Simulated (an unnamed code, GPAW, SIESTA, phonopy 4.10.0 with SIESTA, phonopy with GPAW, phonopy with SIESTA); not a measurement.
# LiH (Fm-3m): modes at Γ in several programs, part 2 of 2

Is this structure of LiH (Fm-3m) stable at the zone centre, and do the programs agree?

GPAW 26.7.0; DFT LDA, scalar-relativistic, plane waves, GPAW PAW setups (first level; the others are named where they enter).

So far. Step 6 (The level's own cell, SIESTA LDA DZP): Its volume is 1.7 % below that of the first level. Step 7 (Displaced cells, SIESTA LDA DZP (own cell)): The largest force component is 0.018 eV/Å.

The database entry behind the starting cell differs from later determinations by our own check (the deuteride, about 0.2 % short), so it need not match the best structure at ambient conditions.

## 8. From forces to phonons, SIESTA LDA DZP (own cell)

Level of this step: DFT LDA, numerical atomic orbitals (DZP), PseudoDojo norm-conserving pseudopotentials converted to PSML (phonopy 4.10.0 with SIESTA).

phonons.py

```python
import numpy as np
import phonopy

ph = phonopy.load('phonopy_disp.yaml', produce_fc=False, is_nac=False)
f = np.load('forces.npy')
ph.forces = f - f.mean(axis=1, keepdims=True)
ph.produce_force_constants()
ph.symmetrize_force_constants()
ph.run_qpoints([[0, 0, 0]])
print('THz', np.round(ph.qpoints.frequencies[0], 3))
ph.set_irreps([0, 0, 0], degeneracy_tolerance=0.05)
ph.show_irreps()
```

Command:

```sh
$ python phonons.py
```

What it wrote:

```text
THz [ 0.     0.     0.    18.798 18.798 18.798]

-------------------------------
  Irreducible representations
-------------------------------
q-point: [0. 0. 0.]
Point group: m-3m
Point group at q-point: m-3m

Original rotation matrices:

     1         2         3         4         5         6
 --------  --------  --------  --------  --------  --------
  1  0  0  -1  0  0   1  1  1  -1 -1 -1   0  1  0   0 -1  0
  0  1  0   0 -1  0   0  0 -1   0  0  1   1  0  0  -1  0  0
  0  0  1   0  0 -1  -1  0  0   1  0  0  -1 -1 -1   1  1  1

     7         8         9        10        11        12
 --------  --------  --------  --------  --------  --------
  0  0 -1   0  0  1  -1 -1 -1   1  1  1   0 -1  0   0  1  0
  1  1  1  -1 -1 -1   0  0  1   0  0 -1  -1  0  0   1  0  0
  0 -1  0   0  1  0   0  1  0   0 -1  0   0  0 -1   0  0  1

    13        14        15        16        17        18
 --------  --------  --------  --------  --------  --------
  0  0  1   0  0 -1  -1  0  0   1  0  0   0  0  1   0  0 -1
 -1 -1 -1   1  1  1   0 -1  0   0  1  0   1  0  0  -1  0  0
  1  0  0  -1  0  0   1  1  1  -1 -1 -1   0  1  0   0 -1  0

    19        20        21        22        23        24
 --------  --------  --------  --------  --------  --------
 -1  0  0   1  0  0  -1 -1 -1   1  1  1   0 -1  0   0  1  0
  1  1  1  -1 -1 -1   0  1  0   0 -1  0   0  0 -1   0  0  1
  0  0 -1   0  0  1   1  0  0  -1  0  0   1  1  1  -1 -1 -1

    25        26        27        28        29        30
 --------  --------  --------  --------  --------  --------
  0  1  0   0 -1  0   0  0 -1   0  0  1   1  0  0  -1  0  0
 -1 -1 -1   1  1  1   0 -1  0   0  1  0   0  0  1   0  0 -1
  0  0  1   0  0 -1  -1  0  0   1  0  0  -1 -1 -1   1  1  1

    31        32        33        34        35        36
 --------  --------  --------  --------  --------  --------
  1  1  1  -1 -1 -1   0  1  0   0 -1  0   0  0 -1   0  0  1
[...]
37        38        39        40        41        42
 --------  --------  --------  --------  --------  --------
[...]
43        44        45        46        47        48
 --------  --------  --------  --------  --------  --------
[...]
Transformation matrix:

 0.000  0.500  0.500
 0.500  0.000  0.500
 0.500  0.500  0.000

Rotation matrices after transformation matrix:

     E         i        C4        S4       C4^2       sgh
 --------  --------  --------  --------  --------  --------
[...]
C4        S4       C4^2       sgh       C2        sgd
 --------  --------  --------  --------  --------  --------
[...]
C4^2       sgh       C2        sgd       C3        S6
 --------  --------  --------  --------  --------  --------
[...]
C2        sgd       C3        S6        C4        S4
 --------  --------  --------  --------  --------  --------
[...]
C3        S6        C2        sgd       C3        S6
 --------  --------  --------  --------  --------  --------
[...]
C4        S4        C3        S6        C4        S4
 --------  --------  --------  --------  --------  --------
[...]
0  1  0   0 -1  0   0  0  1   0  0 -1   0  0  1   0  0 -1
  1  0  0  -1  0  0   1  0  0  -1  0  0   0 -1  0   0  1  0

    C3        S6        C2        sgd       C3        S6
 --------  --------  --------  --------  --------  --------
  0 -1  0   0  1  0  -1  0  0   1  0  0   0 -1  0   0  1  0
  0  0  1   0  0 -1   0  0  1   0  0 -1   0  0 -1   0  0  1
 -1  0  0   1  0  0   0  1  0   0 -1  0   1  0  0  -1  0  0

    C2        sgd       C3        S6        C4        S4
 --------  --------  --------  --------  --------  --------
 -1  0  0   1  0  0   0  1  0   0 -1  0   1  0  0  -1  0  0
  0  0 -1   0  0  1   0  0 -1   0  0  1   0  0 -1   0  0  1
  0 -1  0   0  1  0  -1  0  0   1  0  0   0  1  0   0 -1  0

Character table:

  1 (  -0.000): T1u
    ( 3,   0.0) ( 3, 180.0) ( 1,   0.0) ( 1, 180.0) ( 1, 180.0) ( 1,   0.0)
    ( 1,   0.0) ( 1, 180.0) ( 1, 180.0) ( 1,   0.0) ( 1, 180.0) ( 1,   0.0)
    ( 1, 180.0) ( 1,   0.0) ( 1, 180.0) ( 1,   0.0) ( 0,   0.0) ( 0,   0.0)
    ( 1, 180.0) ( 1,   0.0) ( 0,   0.0) ( 0,   0.0) ( 1,   0.0) ( 1, 180.0)
    ( 0,   0.0) ( 0,   0.0) ( 1, 180.0) ( 1,   0.0) ( 0,   0.0) ( 0,   0.0)
    ( 1,   0.0) ( 1, 180.0) ( 0,   0.0) ( 0,   0.0) ( 1,   0.0) ( 1, 180.0)
    ( 0,   0.0) ( 0,   0.0) ( 1, 180.0) ( 1,   0.0) ( 0,   0.0) ( 0,   0.0)
    ( 1, 180.0) ( 1,   0.0) ( 0,   0.0) ( 0,   0.0) ( 1,   0.0) ( 1, 180.0)

  4 (  18.798): T1u
    ( 3,   0.0) ( 3, 180.0) ( 1,   0.0) ( 1, 180.0) ( 1, 180.0) ( 1,   0.0)
    ( 1,   0.0) ( 1, 180.0) ( 1, 180.0) ( 1,   0.0) ( 1, 180.0) ( 1,   0.0)
    ( 1, 180.0) ( 1,   0.0) ( 1, 180.0) ( 1,   0.0) ( 0,   0.0) ( 0,   0.0)
    ( 1, 180.0) ( 1,   0.0) ( 0,   0.0) ( 0,   0.0) ( 1,   0.0) ( 1, 180.0)
    ( 0,   0.0) ( 0,   0.0) ( 1, 180.0) ( 1,   0.0) ( 0,   0.0) ( 0,   0.0)
    ( 1,   0.0) ( 1, 180.0) ( 0,   0.0) ( 0,   0.0) ( 1,   0.0) ( 1, 180.0)
    ( 0,   0.0) ( 0,   0.0) ( 1, 180.0) ( 1,   0.0) ( 0,   0.0) ( 0,   0.0)
    ( 1, 180.0) ( 1,   0.0) ( 0,   0.0) ( 0,   0.0) ( 1,   0.0) ( 1, 180.0)
```

Numbers from this step:

```
highest optical zone-centre mode (no LO-TO term) : 627.0 cm⁻¹
lowest optical zone-centre mode                  : 627.0 cm⁻¹
```

No LO-TO term; unit eigenvectors of the mass-weighted matrix. The modes at Γ (shares of kinetic energy by element, %):

| mode | frequency (cm⁻¹) | symmetry | Li % | H % |
| --- | --- | --- | --- | --- |
| 1 | 0.0 | T1u | 87 | 13 |
| 2 | 0.0 | T1u | 87 | 13 |
| 3 | 0.0 | T1u | 87 | 13 |
| 4 | 627.0 | T1u | 13 | 87 |
| 5 | 627.0 | T1u | 13 | 87 |
| 6 | 627.0 | T1u | 13 | 87 |

The highest optical mode goes from 635 cm⁻¹ in the first level to 627 cm⁻¹, in a cell 1.7 % smaller.

## 9. Side by side: GPAW LDA 600 (own cell) and SIESTA LDA DZP (own cell)

Both runs label their modes, so like is set beside like.

Numbers from this step:

- root-mean-square difference: 7.7 cm⁻¹
- largest difference: 7.7 cm⁻¹

Optical modes, paired by symmetry label. Frequencies side by side, by row:

| q (reciprocal lattice) | mode | GPAW LDA 600 (own cell) (cm⁻¹) | SIESTA LDA DZP (own cell) (cm⁻¹) |
| --- | --- | --- | --- |
| 0 0 0 | 4 | 634.7 | 627 |
| 0 0 0 | 5 | 634.7 | 627 |
| 0 0 0 | 6 | 634.7 | 627 |

The largest difference on the solved modes is 7.7 cm⁻¹, 1.2 % of the first level's highest frequency, on a mode that goes from 635 to 627 cm⁻¹.

## 10. The ladder

Results are set side by side.

Optical modes at the zone centre, no LO-TO term. Levels:

| level | volume (Å³/atom) | highest (cm⁻¹) | median (cm⁻¹) | lowest optical (cm⁻¹) | imaginary modes |
| --- | --- | --- | --- | --- | --- |
| GPAW LDA 600 (own cell) | 7.652 | 634.7 | 634.7 | 634.7 | 0 |
| SIESTA LDA DZP (own cell) | 7.519 | 627 | 627 | 627 | 0 |

The highest mode spans 627.0 to 634.7 cm⁻¹ over the rows.

## 11. Results

| Property | Result |
| --- | --- |
| space group after relaxation | Fm-3m |
| highest and lowest optical mode, GPAW LDA 600 (own cell) | 635 and 635 cm⁻¹ |
| highest and lowest optical mode, SIESTA LDA DZP (own cell) | 627 and 627 cm⁻¹ |
| highest optical zone-centre mode (no LO-TO term) (first level) | 634.7 cm⁻¹ |

In words: With GPAW LDA the optical modes of LiH at the zone centre lie at 635 cm⁻¹, so it is stable at Γ. Without the LO-TO term the highest polar mode is the transverse one. Each in its own relaxed cell, SIESTA LDA DZP misses GPAW LDA 600 by 1.2 % of its highest frequency (root mean square). No row of the table has an imaginary mode at the zone centre; other wavevectors were not solved. No LO-TO term was added to the displaced-cell results, so polar modes near Γ lack their splitting. These are harmonic frequencies at zero temperature: anharmonic shifts and linewidths and thermal expansion are left out.

Wall times in the study that this comes from, which may hold more runs than are used here (LDA, LiH, 2 atoms), on shared hosts:

| program | run | k-mesh | cutoff | basis | supercell | hardware | wall time |
| --- | --- | --- | --- | --- | --- | --- | --- |
| unnamed code | SCF | 8×8×8 | 420 eV | – | – | 4 threads of Intel Xeon 6975P-C (Granite Rapids) | 0.14 s |

[Host names and launcher messages were left out of these logs when they were recorded.]

[Logs are printed without paths, hosts, clocks, repeated set-up lines and the standing remarks that a program may print on its own settings, such as how far it seeks lower states.]

[Hosts, paths, dates, database ids (printed as entryN), source tags and the programs' standing remarks are cut or masked in the printed files.]
